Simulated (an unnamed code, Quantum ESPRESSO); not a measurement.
# NaNO3 (R32): faulty phonon inputs

What do faulty inputs do to a phonon run on NaNO3 (R32)?

Program: Quantum ESPRESSO 7.5. Level of theory: DFT LDA, scalar-relativistic, plane waves, GBRV ultrasoft pseudopotentials. Results are calculated unless marked as measured.

**1. Set-up**

Symmetry: R32, No. 155, trigonal system. Conventional cell: a = 4.951 Å, b = 4.951 Å, c = 8.311 Å, α = 90.00°, β = 90.00°, γ = 120.00°. Nearest to Na lie 6 O at 2.34 Å. Nearest to N lie 3 O at 1.25 Å. Nearest to O lie 1 N at 1.25 Å and 2 Na at 2.34 Å. Farther neighbours and most contacts between anions are not listed.

**2. Self-consistent run for the response**

The response is built on this ground state, so it is converged far tighter than an energy would need. With a gap, occupations are fixed, which also allows the response to an electric field.

The input, scf.in:

```
&CONTROL
  calculation = 'scf'
  prefix      = 'x'
  outdir      = './tmp'
  pseudo_dir  = './pseudo'
  tprnfor     = .true.
  tstress     = .true.
/
&SYSTEM
  ibrav       = 0
  nat         = 5
  ntyp        = 3
  ecutwfc     = 45.0
  ecutrho     = 270.0
  occupations = 'fixed'
  nbnd        = 18
/
&ELECTRONS
  conv_thr         = 1.0d-12
  mixing_beta      = 0.7
  electron_maxstep = 100
/
ATOMIC_SPECIES
 Na     22.9898  Na.upf
 N      14.0070  N.upf
 O      15.9990  O.upf
CELL_PARAMETERS angstrom
     2.475559591    1.429264998    2.770394810
    -2.475559591    1.429264998    2.770394810
     0.000000000   -2.858529991    2.770394813
ATOMIC_POSITIONS crystal
 Na     0.000000000   0.000000000   0.000000000
 N      0.500000000   0.500000000   0.500000000
 O      0.500000000   0.752291616   0.247708384
 O      0.247708384   0.500000000   0.752291616
 O      0.752291616   0.247708384   0.500000000
K_POINTS automatic
 6 6 6 0 0 0
```

The run is started by

```bash
OMP_NUM_THREADS=1 mpirun -n 16 pw.x -nk 16 -in scf.in > scf.out
```

The log of the run:

```text
[banners, grids, parts of the stress and lines that vanish by symmetry left out]
Program PWSCF v.7.5
     Message from routine setup:
     using ibrav=0 with symmetry is DISCOURAGED, use correct ibrav instead
[...]
kinetic-energy cutoff     =      45.0000  Ry
     charge density cutoff     =     270.0000  Ry
     scf convergence threshold =      1.0E-12
[...]
Exchange-correlation= SLA  PZ   NOGX NOGC
                           (   1   1   0   0   0   0   0)
[...]
6 Sym. Ops. (no inversion) found
[...]
number of k points=    32
[...]
End of self-consistent calculation
[...]
highest occupied, lowest unoccupied level (ev):     2.0415    4.8868
!    total energy              =    -212.05321839 Ry
[...]
convergence has been achieved in  13 iterations
[...]
atom    1 type  1   force =     0.00000000    0.00000000    0.00000000
     atom    2 type  2   force =    -0.00000000    0.00000000    0.00000000
     atom    3 type  3   force =    -0.00049437    0.00085627   -0.00000000
     atom    4 type  3   force =    -0.00049437   -0.00085627    0.00000000
     atom    5 type  3   force =     0.00098874   -0.00000000    0.00000000
     Total force =     0.001713     Total SCF correction =     0.000002
[...]
total   stress  (Ry/bohr**3)                   (kbar)     P=        0.64
[...]
XML data file, charge density, pseudopotentials, collected wavefunctions

   JOB DONE.
```

The job ended after 3.2 s (16 MPI ranks of Arm Neoverse V2, shared host).

This step gave:

* volume per atom: 11.76 Å³
* pressure: 0.06367 GPa
* gap on the k-mesh: 2.845 eV

The cell stands at 0.064 GPa, close enough for phonons.

**3. Zone-centre response**

At q = 0 one unit cell holds all displacements; symmetry groups them into irreducible representations that are solved one by one. The response to a field gives ε∞ and the Born charges, which polar modes need.

The input, ph.in:

```
phonons
&INPUTPH
  prefix = 'x'
  outdir = './tmp'
  fildyn = 'g.dyn'
  tr2_ph = 1.0d-18
  epsil  = .true.
/
0.000000000000 0.000000000000 0.000000000000
```

The run is started by

```bash
OMP_NUM_THREADS=1 mpirun -n 16 ph.x -nk 16 -in ph.in > ph.out
```

The log of the run:

```text
[banners, grids, parts of the stress and lines that vanish by symmetry left out]
[banner, memory and clock lines left out]
Program PHONON v.7.5

     ./tmp/x.save/

     IMPORTANT: XC functional enforced from input :
     Exchange-correlation= PZ
                           (   1   1   0   0   0   0   0)
     Any further DFT definition will be discarded
     Please, verify this is what you really want

     G-vector sticks info

     Check: negative core charge=   -0.000003
     Reading collected, re-writing distributed wavefunctions in ./tmp/

     Number and degeneracy of irreps per q-point
       N         xq(1)         xq(2)         xq(3)   N irreps
       1   0.000000000   0.000000000   0.000000000      10
        1   1   1   1   1   2   2   2   2   2

     Calculation of q =    0.0000000   0.0000000   0.0000000

     phonons

     bravais-lattice index     =            0
     lattice parameter (alat)  =       7.5225  a.u.
     unit-cell volume          =     396.8950 (a.u.)^3
     number of atoms/cell      =            5
     number of atomic types    =            3
     kinetic-energy cut-off    =      45.0000  Ry
     charge density cut-off    =     270.0000  Ry
     convergence threshold     =      1.0E-18
     beta                      =       0.7000
     number of iterations used =            4
     Exchange-correlation= PZ
                           (   1   1   0   0   0   0   0)

     celldm(1)=    7.52251  celldm(2)=    0.00000  celldm(3)=    0.00000
     celldm(4)=    0.00000  celldm(5)=    0.00000  celldm(6)=    0.00000

     crystal axes: (cart. coord. in units of alat)
               a(1) = (  0.6219  0.3590  0.6959 )
               a(2) = ( -0.6219  0.3590  0.6959 )
               a(3) = (  0.0000 -0.7181  0.6959 )

     reciprocal axes: (cart. coord. in units 2 pi/alat)
               b(1) = (  0.8040  0.4642  0.4790 )
               b(2) = ( -0.8040  0.4642  0.4790 )
               b(3) = (  0.0000 -0.9284  0.4790 )

     Atoms inside the unit cell:

     Cartesian axes

     site n.  atom      mass           positions (alat units)
        1  Na     22.9898   tau(    1) = (    0.00000    0.00000    0.00000  )
        2  N      14.0070   tau(    2) = (    0.00000    0.00000    1.04392  )
        3  O      15.9990   tau(    3) = (   -0.15690    0.27175    1.04392  )
        4  O      15.9990   tau(    4) = (   -0.15690   -0.27175    1.04392  )
        5  O      15.9990   tau(    5) = (    0.31379    0.00000    1.04392  )

     Computing dynamical matrix for
                    q = (   0.0000000   0.0000000   0.0000000 )

      7 Sym.Ops. (with q -> -q+G )

     G cutoff =  387.0162  (  29739 G-vectors)     FFT grid: ( 40, 40, 40)
     G cutoff =  258.0108  (  16073 G-vectors)  smooth grid: ( 36, 36, 36)
     number of k points=    32
                       cart. coord. in units 2pi/alat
        k(    1) = (   0.0000000   0.0000000   0.0000000), wk =   0.0092593
        k(    2) = (   0.0000000  -0.1547314   0.0798269), wk =   0.0555556
        k(    3) = (   0.0000000  -0.3094628   0.1596539), wk =   0.0555556
        [... further k-points left out ...]

     PseudoPot. # 1 for Na read from file:
     ./pseudo/Na.upf
     Pseudo is Ultrasoft, Zval =  9.0

     PseudoPot. # 2 for N  read from file:
     ./pseudo/N.upf
     Pseudo is Ultrasoft + core correction, Zval =  5.0

     PseudoPot. # 3 for O  read from file:
     ./pseudo/O.upf
     Pseudo is Ultrasoft + core correction, Zval =  6.0

     Mode symmetry, D_3 (32)    point group:

     Electric field:
     Dielectric constant
     Born effective charges as d Force / d E

     Atomic displacements:
     There are   10 irreducible representations

     Representation     1      1 modes -  To be done

     Representation     2      1 modes -  To be done

     Representation     3      1 modes -  To be done

     Representation     4      1 modes -  To be done

[...]
Representation     9      2 modes -  To be done

     Representation    10      2 modes -  To be done

     Alpha used in Ewald sum =   2.5000

     Electric Fields Calculation

      iter #   1   av.it.:   7.9
      thresh= 1.000E-02 alpha_mix =  0.700 |ddv_scf|^2 =  5.566E-07

      [... iterations left out ...]
      iter #   9   av.it.:  14.7
      thresh= 4.904E-10 alpha_mix =  0.700 |ddv_scf|^2 =  1.077E-19

     End of electric fields calculation

          Dielectric constant in cartesian axis

          (       2.619464361       0.000000000       0.000000000 )
          (       0.000000000       2.619464360      -0.000000000 )
          (       0.000000000      -0.000000000       1.924149002 )

          Effective charges (d Force / dE) in cartesian axis without acoustic sum rule applied (asr)

           atom    1  Na    Mean Z*:        1.13366
      Ex  (        1.17903       -0.00000       -0.00000 )
      Ey  (       -0.00000        1.17903       -0.00000 )
      Ez  (       -0.00000       -0.00000        1.04292 )
           atom    2  N     Mean Z*:        2.00161
      Ex  (        2.94871       -0.00000       -0.00000 )
      Ey  (       -0.00000        2.94871       -0.00000 )
      Ez  (       -0.00000       -0.00000        0.10741 )
           atom    3  O     Mean Z*:       -1.04737
      Ex  (       -1.05652        0.55730        0.03362 )
      Ey  (        0.55730       -1.70004        0.01941 )
      Ez  (       -0.02730       -0.01576       -0.38554 )
           atom    4  O     Mean Z*:       -1.04737
      Ex  (       -1.05652       -0.55730       -0.03362 )
      Ey  (       -0.55730       -1.70004        0.01941 )
      Ez  (        0.02730       -0.01576       -0.38554 )
           atom    5  O     Mean Z*:       -1.04737
      Ex  (       -2.02180       -0.00000       -0.00000 )
      Ey  (       -0.00000       -0.73476       -0.03882 )
      Ez  (       -0.00000        0.03152       -0.38554 )

          Effective charges Sum: Mean:       -0.00682
             -0.00709       -0.00000       -0.00000
             -0.00000       -0.00709       -0.00000
             -0.00000       -0.00000       -0.00629

          Effective charges (d Force / dE) in cartesian axis with asr applied:
           atom    1  Na    Mean Z*:        1.13503
      E*x (        1.18045       -0.00000       -0.00000 )
      E*y (       -0.00000        1.18045       -0.00000 )
      E*z (       -0.00000       -0.00000        1.04418 )
           atom    2  N     Mean Z*:        2.00297
      E*x (        2.95013       -0.00000       -0.00000 )
      E*y (       -0.00000        2.95013       -0.00000 )
      E*z (        0.00000       -0.00000        0.10867 )
           atom    3  O     Mean Z*:       -1.04600
      E*x (       -1.05510        0.55730        0.03362 )
      E*y (        0.55730       -1.69862        0.01941 )
      E*z (       -0.02730       -0.01576       -0.38428 )
           atom    4  O     Mean Z*:       -1.04600
      E*x (       -1.05510       -0.55730       -0.03362 )
      E*y (       -0.55730       -1.69862        0.01941 )
      E*z (        0.02730       -0.01576       -0.38428 )
           atom    5  O     Mean Z*:       -1.04600
[...]
Representation #   1 mode #   1

     Self-consistent Calculation

      iter #   1   av.it.:   7.6
      thresh= 1.000E-02 alpha_mix =  0.700 |ddv_scf|^2 =  1.944E-05

      [... iterations left out ...]
      iter #  10   av.it.:  12.5
      thresh= 7.569E-10 alpha_mix =  0.700 |ddv_scf|^2 =  9.813E-19

     End of self-consistent calculation

     Convergence has been achieved

     Representation #   2 mode #   2

     Self-consistent Calculation

[...]
[... iterations left out ...]
[...]
End of self-consistent calculation

     Convergence has been achieved

     Representation #   3 mode #   3

     Self-consistent Calculation

[...]
[... iterations left out ...]
[...]
End of self-consistent calculation

     Convergence has been achieved

     Representation #   4 mode #   4

     Self-consistent Calculation

[...]
End of self-consistent calculation

     Convergence has been achieved

     Representation #   5 mode #   5

[...]
Convergence has been achieved

     Representation #   6 modes #   6   7

[...]
Convergence has been achieved

     Representation #   7 modes #   8   9

[...]
Convergence has been achieved

     Representation #   8 modes #  10  11

[...]
Convergence has been achieved

     Representation #   9 modes #  12  13

     Self-consistent Calculation

[...]
[... iterations left out ...]
[...]
End of self-consistent calculation

     Convergence has been achieved

     Representation #  10 modes #  14  15

     Self-consistent Calculation

      iter #   1   av.it.:   7.9
      thresh= 1.000E-02 alpha_mix =  0.700 |ddv_scf|^2 =  1.330E-06

      [... iterations left out ...]
      iter #   9   av.it.:  13.8
      thresh= 6.699E-10 alpha_mix =  0.700 |ddv_scf|^2 =  3.732E-19

     End of self-consistent calculation

     Convergence has been achieved

     Number of q in the star =    1
     List of q in the star:
          1   0.000000000   0.000000000   0.000000000

          Dielectric constant in cartesian axis

          (       2.619464361       0.000000000       0.000000000 )
          (       0.000000000       2.619464360      -0.000000000 )
          (       0.000000000      -0.000000000       1.924149002 )

          Effective charges (d Force / dE) in cartesian axis without acoustic sum rule applied (asr)

           atom    1  Na    Mean Z*:        1.13366
      Ex  (        1.17903       -0.00000       -0.00000 )
      Ey  (       -0.00000        1.17903       -0.00000 )
      Ez  (       -0.00000       -0.00000        1.04292 )
           atom    2  N     Mean Z*:        2.00161
      Ex  (        2.94871       -0.00000       -0.00000 )
      Ey  (       -0.00000        2.94871       -0.00000 )
      Ez  (       -0.00000       -0.00000        0.10741 )
           atom    3  O     Mean Z*:       -1.04737
      Ex  (       -1.05652        0.55730        0.03362 )
      Ey  (        0.55730       -1.70004        0.01941 )
      Ez  (       -0.02730       -0.01576       -0.38554 )
           atom    4  O     Mean Z*:       -1.04737
      Ex  (       -1.05652       -0.55730       -0.03362 )
      Ey  (       -0.55730       -1.70004        0.01941 )
      Ez  (        0.02730       -0.01576       -0.38554 )
           atom    5  O     Mean Z*:       -1.04737
      Ex  (       -2.02180       -0.00000       -0.00000 )
      Ey  (       -0.00000       -0.73476       -0.03882 )
      Ez  (       -0.00000        0.03152       -0.38554 )

          Effective charges Sum: Mean:       -0.00682
             -0.00709       -0.00000       -0.00000
             -0.00000       -0.00709       -0.00000
             -0.00000       -0.00000       -0.00629

          Effective charges (d Force / dE) in cartesian axis with asr applied:
           atom    1  Na    Mean Z*:        1.13503
[...]
atom    2  N     Mean Z*:        2.00297
[...]
atom    3  O     Mean Z*:       -1.04600
[...]
atom    4  O     Mean Z*:       -1.04600
      E*x (       -1.05510       -0.55730       -0.03362 )
      E*y (       -0.55730       -1.69862        0.01941 )
      E*z (        0.02730       -0.01576       -0.38428 )
           atom    5  O     Mean Z*:       -1.04600
      E*x (       -2.02038       -0.00000        0.00000 )
      E*y (       -0.00000       -0.73334       -0.03882 )
      E*z (        0.00000        0.03152       -0.38428 )

     Diagonalizing the dynamical matrix

     q = (    0.000000000   0.000000000   0.000000000 )

 **************************************************************************
     freq (    1) =      -0.758584 [THz] =     -25.303655 [cm-1]
     freq (    2) =      -0.356822 [THz] =     -11.902312 [cm-1]
     freq (    3) =      -0.317791 [THz] =     -10.600359 [cm-1]
     freq (    4) =      -0.317791 [THz] =     -10.600359 [cm-1]
     freq (    5) =       4.710010 [THz] =     157.109032 [cm-1]
     freq (    6) =       4.710010 [THz] =     157.109032 [cm-1]
     freq (    7) =       7.503497 [THz] =     250.289731 [cm-1]
     freq (    8) =       7.877079 [THz] =     262.751069 [cm-1]
     freq (    9) =       7.877079 [THz] =     262.751069 [cm-1]
     freq (   10) =      21.853552 [THz] =     728.956037 [cm-1]
     freq (   11) =      21.853552 [THz] =     728.956037 [cm-1]
     freq (   12) =      24.670459 [THz] =     822.917929 [cm-1]
     freq (   13) =      33.198298 [THz] =    1107.376032 [cm-1]
     freq (   14) =      41.613105 [THz] =    1388.063763 [cm-1]
     freq (   15) =      41.613105 [THz] =    1388.063763 [cm-1]
 **************************************************************************

     Mode symmetry, D_3 (32)    point group:

     freq (   1-   1) =        -25.3  [cm-1]   --> A_2             I
     freq (   2-   2) =        -11.9  [cm-1]   --> A_2             I
     freq (   3-   4) =        -10.6  [cm-1]   --> E               I+R
     freq (   5-   6) =        157.1  [cm-1]   --> E               I+R
     freq (   7-   7) =        250.3  [cm-1]   --> A_2             I
     freq (   8-   9) =        262.8  [cm-1]   --> E               I+R
     freq (  10-  11) =        729.0  [cm-1]   --> E               I+R
     freq (  12-  12) =        822.9  [cm-1]   --> A_2             I
     freq (  13-  13) =       1107.4  [cm-1]   --> A_1             R
     freq (  14-  15) =       1388.1  [cm-1]   --> E               I+R
```

Elapsed: 2.3 min, on 16 MPI ranks.

Numbers from this step:

* miss of the charge sum rule: 0.007100 e
* largest acoustic frequency at the zone centre before the sum rule: -11.9 cm⁻¹
* highest optical zone-centre mode (no LO-TO term): 1388 cm⁻¹
* lowest optical zone-centre mode: -25.3 cm⁻¹
* mean high-frequency dielectric constant: 2.388
* largest Born charge in size (third of the trace): 2.002 e

Born charge (rows field, columns displacement), before the sum rule (e), principal values of the symmetric part by kind of site:

| atom | atoms with these values | low | middle | high | mean |
| --- | --- | --- | --- | --- | --- |
| Na1 | 1 | 1.04 | 1.18 | 1.18 | 1.13 |
| N2 | 1 | 0.11 | 2.95 | 2.95 | 2.00 |
| O3 | 3 | -2.02 | -0.73 | -0.39 | -1.05 |

In full for O3:

```
-1.06  0.56  0.03
 0.56 -1.70  0.02
-0.03 -0.02 -0.39
```

High-frequency dielectric tensor:

```
2.62 0.00 0.00
0.00 2.62 0.00
0.00 0.00 1.92
```

The acoustic modes at Γ come out as far as 11.9 cm⁻¹ from zero, where they should vanish, a sizeable error of basis and grid; the Born charges miss their sum rule by 0.0071 e, which is good. The lowest optical mode is imaginary, 25i cm⁻¹, an instability at this level and on this k mesh.

**4. Zone-centre response: no wavevector line**

A fault is put into the input on purpose.

It starts from a fresh copy of the ground state of step 2.

The input, ph.in:

```
phonons
&INPUTPH
  prefix = 'x'
  outdir = './tmp'
  fildyn = 'b.dyn'
  tr2_ph = 1.0d-18
  epsil  = .true.
/
```

The log of the run:

```text
[banner, memory and clock lines left out]
Program PHONON v.7.5

 %%%%%%%%%%%%%%%%%%%%%%%%%%%%%%%%%%%%%%%%%%%%%%%%%%%%%%%%%%%%%%%%%%%%%%%%%%%%%%
     Error in routine phq_readin (1):
     reading xq
 %%%%%%%%%%%%%%%%%%%%%%%%%%%%%%%%%%%%%%%%%%%%%%%%%%%%%%%%%%%%%%%%%%%%%%%%%%%%%%

     stopping ...
```

Wall time 0.63 s (16 MPI ranks).

The program refused the input: “Error in routine phq_readin (1): reading xq”.

The fault: no wavevector line.

Without ldisp the wavevector has to follow the namelist.

**5. Response at one wavevector: a field response off the zone centre**

It starts from a fresh copy of the ground state of step 2.

Edit ph.in of step 4 so:

```diff
@@ -8 +8,2 @@
 /
+0.300000000000 0.000000000000 0.000000000000
```

The log of the run:

```text
[banner, memory and clock lines left out]
Program PHONON v.7.5

 %%%%%%%%%%%%%%%%%%%%%%%%%%%%%%%%%%%%%%%%%%%%%%%%%%%%%%%%%%%%%%%%%%%%%%%%%%%%%%
     Error in routine phq_readin (1):
     gamma is needed for elec.field
 %%%%%%%%%%%%%%%%%%%%%%%%%%%%%%%%%%%%%%%%%%%%%%%%%%%%%%%%%%%%%%%%%%%%%%%%%%%%%%

     stopping ...
```

Wall time 0.61 s (16 MPI ranks).

The program refused the input: “Error in routine phq_readin (1): gamma is needed for elec.field”.

The fault: a field response off the zone centre.

A homogeneous field has q = 0; epsil belongs to the run at Γ.

**6. Summary of results**

```yaml
no_wavevector_line_ph_x: refused: Error in routine phq_readin (1): reading xq
a_field_response_off_the_zone_centre_ph_x: refused: Error in routine phq_readin (1): gamma is needed for elec.field
```

What this shows: An error message ends the chain for no wavevector line and a field response off the zone centre.

[Host names and launcher messages were left out of these logs when they were recorded.]

[Logs are printed without paths, hosts, clocks, repeated set-up lines and the standing remarks that a program may print on its own settings, such as how far it seeks lower states.]

[Hosts, paths, dates, database ids (printed as entryN), source tags and the programs' standing remarks are cut or masked in the printed files.]
